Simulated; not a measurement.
# V_B-O_P (0) in a 64-atom cell of BP (F-43m)

How does the lattice of BP (F-43m) respond to V_B-O_P at charge 0, and which states lie at the filling edge? The model is a cell of 64 host atoms with 1 site emptied and 1 O put on a site of the host.

Method: plane-wave PAW DFT, r2SCAN; relaxation and single points of a defect supercell.

Report form: the programs' logs are mostly left out.

**1. Starting point**

The cell holds 63 atoms: 31 B, 31 P and 1 O. Cell: a = 9.073 Å, b = 9.073 Å, c = 9.073 Å, α = 90.0°, β = 90.0°, γ = 90.0°. It derives from BP (space group F-43m). Nearest the centre at fractional (0.438, 0.438, 0.438): O8 at 0.98 Å, B12 at 2.47 Å, P31 at 2.47 Å, B34 at 2.47 Å, P53 at 2.47 Å, P46 at 2.47 Å, B19 at 2.47 Å, P21 at 3.35 Å.

As a file:

```xyz
63
Lattice="9.0731 0.0000 0.0000 0.0000 0.0000 -9.0731 0.0000 9.0731 0.0000" Properties=species:S:1:pos:R:3 pbc="T T T"
B     0.0000    0.0000    0.0000
B     0.0000    2.2683   -2.2683
B     2.2683    2.2683    0.0000
B     2.2683    0.0000   -2.2683
P     1.1341    3.4024   -1.1341
P     1.1341    1.1341   -3.4024
P     3.4024    1.1341   -1.1341
O     3.4024    3.4024   -3.4024
B     0.0000    4.5365    0.0000
B     0.0000    6.8048   -2.2683
B     2.2683    6.8048    0.0000
B     2.2683    4.5365   -2.2683
P     1.1341    7.9389   -1.1341
P     1.1341    5.6707   -3.4024
P     3.4024    5.6707   -1.1341
P     3.4024    7.9389   -3.4024
B     0.0000    0.0000   -4.5365
B     0.0000    2.2683   -6.8048
B     2.2683    2.2683   -4.5365
B     2.2683    0.0000   -6.8048
P     1.1341    3.4024   -5.6707
P     1.1341    1.1341   -7.9389
P     3.4024    1.1341   -5.6707
P     3.4024    3.4024   -7.9389
B     0.0000    4.5365   -4.5365
B     0.0000    6.8048   -6.8048
B     2.2683    6.8048   -4.5365
B     2.2683    4.5365   -6.8048
P     1.1341    7.9389   -5.6707
P     1.1341    5.6707   -7.9389
P     3.4024    5.6707   -5.6707
P     3.4024    7.9389   -7.9389
B     4.5365    0.0000    0.0000
B     4.5365    2.2683   -2.2683
B     6.8048    2.2683    0.0000
B     6.8048    0.0000   -2.2683
P     5.6707    3.4024   -1.1341
P     5.6707    1.1341   -3.4024
P     7.9389    1.1341   -1.1341
P     7.9389    3.4024   -3.4024
B     4.5365    4.5365    0.0000
B     4.5365    6.8048   -2.2683
B     6.8048    6.8048    0.0000
B     6.8048    4.5365   -2.2683
P     5.6707    7.9389   -1.1341
P     5.6707    5.6707   -3.4024
P     7.9389    5.6707   -1.1341
P     7.9389    7.9389   -3.4024
B     4.5365    0.0000   -4.5365
B     4.5365    2.2683   -6.8048
B     6.8048    2.2683   -4.5365
B     6.8048    0.0000   -6.8048
P     5.6707    3.4024   -5.6707
P     5.6707    1.1341   -7.9389
P     7.9389    1.1341   -5.6707
P     7.9389    3.4024   -7.9389
B     4.5365    6.8048   -6.8048
B     6.8048    6.8048   -4.5365
B     6.8048    4.5365   -6.8048
P     5.6707    7.9389   -5.6707
P     5.6707    5.6707   -7.9389
P     7.9389    5.6707   -5.6707
P     7.9389    7.9389   -7.9389
```

Screening for the image-charge correction: ε∞ = 9.31, ε0 = 9.42, computed on the host (DFPT, PBEsol, on the r2SCAN cell), and a cell off the functional's own equilibrium shifts the ionic part.

The cell's shortest repeat is 9.1 Å.

Spin is on, and the cell's moment is fixed at 2 μB.

**2. Relaxing the atoms, r2SCAN**

Each atom starts 0.05 Å or so off its site in a random direction: a symmetric start keeps its symmetry, and would miss off-centre moves and Jahn–Teller distortions. Forces are taken at the zone centre alone. The moment is locked at 2 μB to get this spin state; other moments, where tried, are runs of their own.

Input file q0_M2.relax_smeared/input.yaml:

```yaml
crystal:
  lattice:
    - [4.53654177, 0.0, 0.0]
    - [0.0, 0.0, -4.53654177]
    - [0.0, 4.53654177, 0.0]
  atoms:
    - { symbol: B, position: [0.0, 0.0, 0.0] }
    - { symbol: B, position: [0.0, 0.5, 0.5] }
    - { symbol: B, position: [0.5, 0.0, 0.5] }
    - { symbol: B, position: [0.5, 0.5, 0.0] }
    - { symbol: P, position: [0.25, 0.25, 0.75] }
    - { symbol: P, position: [0.25, 0.75, 0.25] }
    - { symbol: P, position: [0.75, 0.25, 0.25] }
    - { symbol: P, position: [0.75, 0.75, 0.75] }
  supercell: [2, 2, 2]
  defects: [{ vacancy: 56 }, { substitution: { at: 7, symbol: O } }]
basis:
  ecutwfc: 500
  xc_grid: 2
hamiltonian:
  xc: r2scan
kpoints:
  mp_grid: { grid: [1, 1, 1] }
magnetization:
  spin_polarized: true
  initial_magnetization: 2
  spin_locking: { lock_magnetization: hard }
scf:
  occupations: { method: fermi_dirac, width: 0.01 }
  max_iter: 60
output:
  forces: true
  charged_corrections:
    epsilon: 9.31
    static_epsilon: 9.42
    defect_position: [0.4375, 0.4375, 0.4375]
relax:
  f_tol: 0.01
  max_steps: 80
  random_displacement: { amplitude: 0.05, seed: 1671 }
checkpoint:
  write: "../q0_M2.relax_smeared.run"
  compress: false
  write_wavefunctions: true
  write_every: 100000
```

On the command line:

```sh
dft run input.yaml --threads 4 --pin off --max-ram 9420MiB --backend cpu --events-out ev --progress --plain --runs-dir out
```

It took 1.8 min on 4 threads of Arm Neoverse V1, shared host; peak memory 1.6 GiB; 7.1 min of CPU time.

The steps of the relaxation:

| step | energy less that of the first step (eV) | largest force component (eV/Å) |
| --- | --- | --- |
| 1 | 0.0000 | 1.8083 |
| 2 | -1.9333 | 1.3772 |
| 3 | -2.9411 | 0.3811 |
| 4 | -2.9628 | 0.2900 |
| 5 | -2.9784 | 0.0298 |
| 6 | -2.9790 | 0.0055 |

The atoms that moved most (Å, from the sites as typed, ahead of the random displacement, the mean shift of all atoms taken out):

| atom | dx | dy | dz | length |
| --- | --- | --- | --- | --- |
| O8 | -0.240 | -0.240 | 0.240 | 0.416 |
| B34 | -0.201 | 0.081 | -0.081 | 0.231 |
| B19 | 0.080 | 0.080 | 0.201 | 0.230 |
| B12 | 0.081 | -0.200 | -0.080 | 0.230 |
| P38 | -0.063 | 0.054 | -0.024 | 0.087 |
| P14 | 0.055 | -0.063 | -0.024 | 0.087 |
| P37 | -0.063 | 0.024 | -0.054 | 0.087 |
| P21 | 0.054 | 0.024 | 0.063 | 0.087 |

The largest force component ends at 0.0055 eV/Å, within the tolerance of 0.01 eV/Å. The energy fell by 2.98 eV, counted from the randomly displaced start.

Neighbours of the ideal centre at the end:

| atom | distance (Å) |
| --- | --- |
| O8 | 1.399 |
| B12 | 2.320 |
| B34 | 2.323 |
| B19 | 2.324 |
| P46 | 2.537 |
| P31 | 2.538 |
| P53 | 2.541 |
| P14 | 3.270 |
| P15 | 3.270 |
| P37 | 3.273 |
| P21 | 3.273 |
| P38 | 3.276 |
| P23 | 3.276 |

**3. Single point on the relaxed structure**

Defect states can disperse in a cell of this size, so the energy is taken again at a 2×2×2 shifted mesh, on the relaxed structure. This run also reports how far each state near the gap is spread, and the spin density at the nuclei.

The sampling is now a 2×2×2 shifted mesh.

Input file q0_M2.point/input.yaml:

```yaml
crystal:
  checkpoint: "../q0_M2.relax_smeared.run"
  host: checkpoint
basis:
  ecutwfc: 500
  xc_grid: 2
hamiltonian:
  xc: r2scan
kpoints:
  mp_grid: { grid: [2, 2, 2], shift: [0.5, 0.5, 0.5] }
magnetization:
  spin_polarized: true
  initial_magnetization: 2
  spin_locking: { lock_magnetization: hard }
scf:
  occupations: { method: fermi_dirac, width: 0.01 }
  max_iter: 60
output:
  forces: true
  eigenvalues: true
  charged_corrections:
    epsilon: 9.31
    static_epsilon: 9.42
    defect_position: [0.4375, 0.4375, 0.4375]
  eigenstates: { localisation: true }
  populations: true
  efg: {}
  band_densities: [{ bands: [v1, v1] }, { bands: [c1, c1] }]
  write_density: true
  write_potential: true
  volumetric_format: npy
  elf: true
checkpoint:
  read: "../q0_M2.relax_smeared.run"
  write: "../q0_M2.point.run"
  compress: false
  write_wavefunctions: false
  write_every: 100000
```

Elapsed: 3.6 min, on 4 threads; peak memory 4.1 GiB.

Under r2SCAN at a 2×2×2 shifted mesh the largest force component on this structure is 0.24 eV/Å, so it isn't at rest in these settings.

States next to the filling edge at the first k-point, on the run's own zero (eigenstates.tsv). The participation number counts the atoms that a state is spread over, of 63; bands count from 0.

| spin | band | energy (eV) | occupation | participation | largest share on | share |
| --- | --- | --- | --- | --- | --- | --- |
| down | 120 | 7.509 | 1.00 | 44.0 | B1 | 0.06 |
| down | 121 | 7.509 | 1.00 | 44.0 | B1 | 0.06 |
| down | 122 | 7.560 | 1.00 | 23.2 | P31 | 0.11 |
| down | 123 | 7.830 | 1.00 | 54.5 | B41 | 0.02 |
| down | 124 | 8.201 | 1.00 | 53.4 | B41 | 0.03 |
| down | 125 | 8.201 | 1.00 | 53.4 | B25 | 0.03 |
| down | 126 | 10.028 | 0.00 | 7.8 | P53 | 0.28 |
| down | 127 | 10.028 | 0.00 | 7.8 | P31 | 0.31 |
| down | 128 | 10.736 | 0.00 | 31.7 | B12 | 0.07 |
| down | 129 | 10.959 | 0.00 | 59.7 | B36 | 0.02 |
| down | 130 | 10.959 | 0.00 | 59.7 | B2 | 0.02 |
| up | 122 | 7.451 | 1.00 | 44.5 | B1 | 0.06 |
| up | 123 | 7.801 | 1.00 | 54.5 | B41 | 0.02 |
| up | 124 | 8.083 | 1.00 | 47.2 | P46 | 0.06 |
| up | 125 | 8.083 | 1.00 | 47.2 | P53 | 0.05 |
| up | 126 | 9.156 | 1.00 | 11.1 | P31 | 0.24 |
| up | 127 | 9.156 | 1.00 | 11.1 | P46 | 0.24 |
| up | 128 | 10.702 | 0.00 | 31.5 | B12 | 0.07 |
| up | 129 | 10.929 | 0.00 | 60.0 | P6 | 0.02 |
| up | 130 | 10.930 | 0.00 | 60.0 | B2 | 0.02 |
| up | 131 | 11.172 | 0.00 | 56.7 | B1 | 0.03 |
| up | 132 | 11.462 | 0.00 | 61.5 | P63 | 0.02 |

Under r2SCAN at the first k-point of a 2×2×2 shifted mesh, the highest filled state is spin up, spread over 11 of 63 atoms, and the lowest empty one, 0.87 eV above it, is spin down, spread over 8 of 63 atoms.

Löwdin populations of the atoms near the centre, and their excess over far atoms of the same element, which can also hold differences between inequivalent host sites (the log counts sites from 0):

| atom | distance from the centre (Å) | electrons | excess |
| --- | --- | --- | --- |
| O8 | 1.40 | 6.338 | - |
| B12 | 2.32 | 3.269 | -0.411 |
| B34 | 2.32 | 3.269 | -0.411 |
| B19 | 2.32 | 3.269 | -0.411 |
| P46 | 2.54 | 4.482 | 0.237 |
| P31 | 2.54 | 4.481 | 0.236 |
| P53 | 2.54 | 4.482 | 0.237 |
| P14 | 3.27 | 4.292 | 0.047 |

The largest moments in the atoms' spheres: P31 0.17, P46 0.17, P53 0.17, B33 0.02, B9 0.02, B17 0.02 μB.

Contact couplings A = (2/3) μ0 ge μB gN μN ρs / (2S h), for each element's most abundant magnetic isotope:

| atom | isotope | distance from the centre (Å) | contact spin density (e/Å³) | A (MHz) |
| --- | --- | --- | --- | --- |
| P53 | 31P | 2.54 | 2.89 | 388.4 |
| P46 | 31P | 2.54 | 2.89 | 388.4 |
| P31 | 31P | 2.54 | 2.89 | 387.9 |
| P30 | 31P | 5.16 | 0.322 | 43.1 |
| P29 | 31P | 5.16 | 0.322 | 43.1 |
| P45 | 31P | 5.16 | 0.321 | 43.1 |
| P54 | 31P | 5.17 | 0.321 | 43.1 |
| P47 | 31P | 5.16 | 0.321 | 43.0 |
| P55 | 31P | 5.17 | 0.321 | 43.0 |
| P32 | 31P | 5.66 | 0.274 | 36.8 |

Spin density in the ac plane at fractional y = 0.438, through the centre, with atoms of B within 0.45 Å of it.

Ten even steps from '_' (-0.01 e/Å³) to '@' (0.21 e/Å³), each cell a mean:
```
__________________________________________________
__________________________________________________
________________________________________....______
________________________________________......____
__________________________________________....____
__________________________________________________
__________________________________________________
__________________________..::::__________________
________________________..--##**::________________
________________________..==@@@@++..______________
________________________..--**##==..______________
__________________________..::::::________________
__________________________________________________
__________________________________________________
__________________________________________________
__________________________________________________
__________________________________________________
__________________________________________________
__________________________________________________
__________________________________________________
__________________________________________________
__________________________________________________
__________________________________________________
__________________________________________________
```
Columns run along a (9.1 Å), rows up along c (9.1 Å). Atoms in or near the plane, at fractional coordinates: B at (0.26, 0.26).

Electrostatic potential energy in the ac plane at fractional y = 0.438, through the centre, with atoms of B within 0.45 Å of it. With pseudopotentials it is smooth inside the atoms' cores, unlike the true potential.

Ten even steps from '0' (-30 eV) to '9' (13 eV), each cell a mean:
```
5789999887764589999987776
8899999753467889999863257
8999998720158999999840027
9999998730268999998851147
9999876765679999986676578
9999863578899999874478889
9887764689999987775578999
9753577899999863357889999
8610168999999840047999999
8620168999999852158999998
6754579999999986678999987
3678889999999999999999874
5789999999999999999987775
7899999999999999999863357
8999999999999999999840037
9999987788999999998751147
9999852378999999986676578
9998730068999998874478889
9877752378999876775579999
8743577789999742367889999
8610278999998720058999999
8631378999998731268999998
6766789999986666689999987
3688899999863478899999875
```
Columns run along a (9.1 Å; values clipped at the 3rd and 97th percentile), rows up along c (9.1 Å). Atoms in or near the plane, at fractional coordinates: B at (0.26, 0.26).

Valence density in the ac plane at fractional y = 0.438, through the centre, with atoms of B within 0.45 Å of it. It is the smooth field of the valence electrons, not physical close to the nuclei.

Ten even steps from '_' (0.03 e/Å³) to '@' (0.91 e/Å³), each cell a mean:
```
**==::..______..::==##%%##++--::..____..::--**%%%%
==::..______..::==##@@@@**--....______::==++%%@@%%
--..______..::++****####==::..______..--****##%%**
..______..::==##@@##**==::..______..--++@@@@**++--
______..::--**%%@@##==::..______..--==##@@%%++--..
____..::==++**##**==::..____..::--++**##**==--..__
__..::==##%%**++--....____..::==**%%%%**==::..____
..--==##@@@@++--..______..::==**@@@@##==::..______
::++****%%##==..________..--****##%%++::..______..
++%%@@##**==::__________..--++##**++--..______..::
##@@@@##==::..____________..--++==--..______..::==
####**==::..________________..::::..______..--==**
**==--....____________________________..::--**%%%%
==::..________......__________________::==++%%@@##
::..______....--++==::______________..--****##%%++
..______..::--**%%**--____________..--**@@%%**++--
______..::==++####++::__________..--++##@@%%++--..
____..::==##****++::..______..::--++**##**==--..__
__..--++##@@##++--..______..--++##%%##++--::..____
..--++##@@%%**--::..____..--++**@@@@**--::..______
--++######**--....____..::++##**####==::..______..
++%%@@##++--..______..::==##@@%%**==::..______..::
##@@%%**--::..____....--++%%@@##==::..______..::==
####++--....____..::--++**##**==::..______..--==**
```
Columns run along a (9.1 Å), rows up along c (9.1 Å). Atoms in or near the plane, at fractional coordinates: B at (0.26, 0.26).

**4. A variation**

A result that moves with a numerical setting isn't converged in it, so settings are changed against the first run's last step.

Input file q0_M2.try0/input.yaml:

```yaml
crystal:
  lattice:
    - [9.07308355, 0.0, 0.0]
    - [0.0, 0.0, -9.07308355]
    - [0.0, 9.07308355, 0.0]
  atoms:
    - { symbol: B, position: [-7.951e-05, -7.055e-05, -0.00055037] }
    - { symbol: B, position: [-0.00224376, 0.24887442, 0.24838712] }
[... 5 atom lines left out ...]
    - { symbol: O, position: [0.34864263, 0.34862398, 0.34815415] }
[... 3 atom lines left out ...]
    - { symbol: B, position: [0.25896394, 0.25892044, 0.47752461] }
[... 1 atom line left out ...]
    - { symbol: P, position: [0.13109692, 0.37775683, 0.61767823] }
    - { symbol: P, position: [0.37775415, 0.13107901, 0.61768641] }
[... 3 atom lines left out ...]
    - { symbol: B, position: [0.25893523, 0.47798691, 0.25842616] }
[... 1 atom line left out ...]
    - { symbol: P, position: [0.13108965, 0.61816537, 0.37726069] }
[... 9 atom lines left out ...]
    - { symbol: P, position: [0.37502869, 0.63053198, 0.63004263] }
[... 2 atom lines left out ...]
    - { symbol: B, position: [0.47798747, 0.25897508, 0.25849002] }
[... 2 atom lines left out ...]
    - { symbol: P, position: [0.61816241, 0.13109098, 0.37726663] }
    - { symbol: P, position: [0.61816058, 0.37775851, 0.13060594] }
[... 7 atom lines left out ...]
    - { symbol: P, position: [0.63047272, 0.3750896, 0.62999041] }
[... 6 atom lines left out ...]
    - { symbol: P, position: [0.63047988, 0.63047308, 0.37460912] }
[... 9 atom lines left out ...]
    - { symbol: P, position: [0.87553888, 0.87554161, 0.87505054] }
  host:
    repeats: [2, 2, 2]
    atoms:
      - { symbol: B, position: [0.0, 0.0, 0.0] }
      - { symbol: B, position: [0.0, 0.5, 0.5] }
      # ... 6 more atoms of the perfect host
basis:
  ecutwfc: 500
  xc_grid: 3
hamiltonian:
  xc: r2scan
kpoints:
  mp_grid: { grid: [1, 1, 1] }
magnetization:
  spin_polarized: true
  initial_magnetization: 2
  spin_locking: { lock_magnetization: hard }
scf:
  occupations: { method: fermi_dirac, width: 0.01 }
  mixing: { preconditioner: none }
  max_iter: 60
output:
  forces: true
  eigenvalues: true
  charged_corrections:
    epsilon: 9.31
    static_epsilon: 9.42
    defect_position: [0.4375, 0.4375, 0.4375]
```

Elapsed: 39 s, on 4 threads; peak memory 1.9 GiB; 2.6 min of CPU time.

The change under test: scf.mixing.preconditioner = "none" and basis.xc_grid = 3 (was 2). Keys that steer the run, such as step limits, occupations and the start, can differ too, as the input shows.

The energy moves by -0.001 eV against the sound run on this structure.

From the caveats of place-levels on the r2SCAN run of this state at a 2×2×2 shifted mesh, each cut to its opening words:

- charge 0 (2 μB): its displacements don't fall off away from the defect: farther atoms stand 0.018 Å off the host's places
- charge 0 (2 μB): flagged: stability check not made

**5. Results**

```
charge                                                                 : 0
total moment                                                           : 2.00 μB, locked in the input
energy gained in the first finished relaxation of this state as set up : 2.98 eV, from the randomly displaced start
largest displacement from the ideal sites                              : 0.42 Å
atoms nearest to the centre                                            : O 1.40, B 2.32, B 2.32, B 2.32, P 2.54, P 2.54, P 2.54 Å
highest filled state at the first k-point                              : spin up, spread over 11 of 63 atoms
lowest empty state at the first k-point                                : 0.87 eV above it, spin down, spread over 8 of 63 atoms
```

At charge 0 the cell relaxes by 2.98 eV from its start (a figure that depends in part on that start) in its first finished relaxation; after the last one (r2SCAN) atoms stand up to 0.42 Å from the ideal sites; at the first k-point the highest filled state is spread over 11 of 63 atoms and the lowest empty one lies 0.87 eV above it. place-levels (r2SCAN) holds charge 0 at 2 μB. The energy fell by 2.979 eV from the randomly displaced start; against the sites as typed, O8 ends farthest off, by 0.42 Å, once the mean shift is taken out. Keep in mind: r2SCAN makes the gap too small and tends to spread out bound carriers; force components of up to 0.24 eV/Å remain in a run at the final settings.

[Logs are printed without paths, hosts, clocks, repeated set-up lines and the standing remarks that a program may print on its own settings, such as how far it seeks lower states.]

[Hosts, paths, dates, database ids (printed as entryN), source tags and the programs' standing remarks are cut or masked in the printed files.]

[A defect's name tells the site on which it was built; relaxed atoms can leave that site.]

[For some hosts the program warned that the k-mesh of the response run may be too coarse for force constants and the static dielectric constant; such warnings are not shown here.]
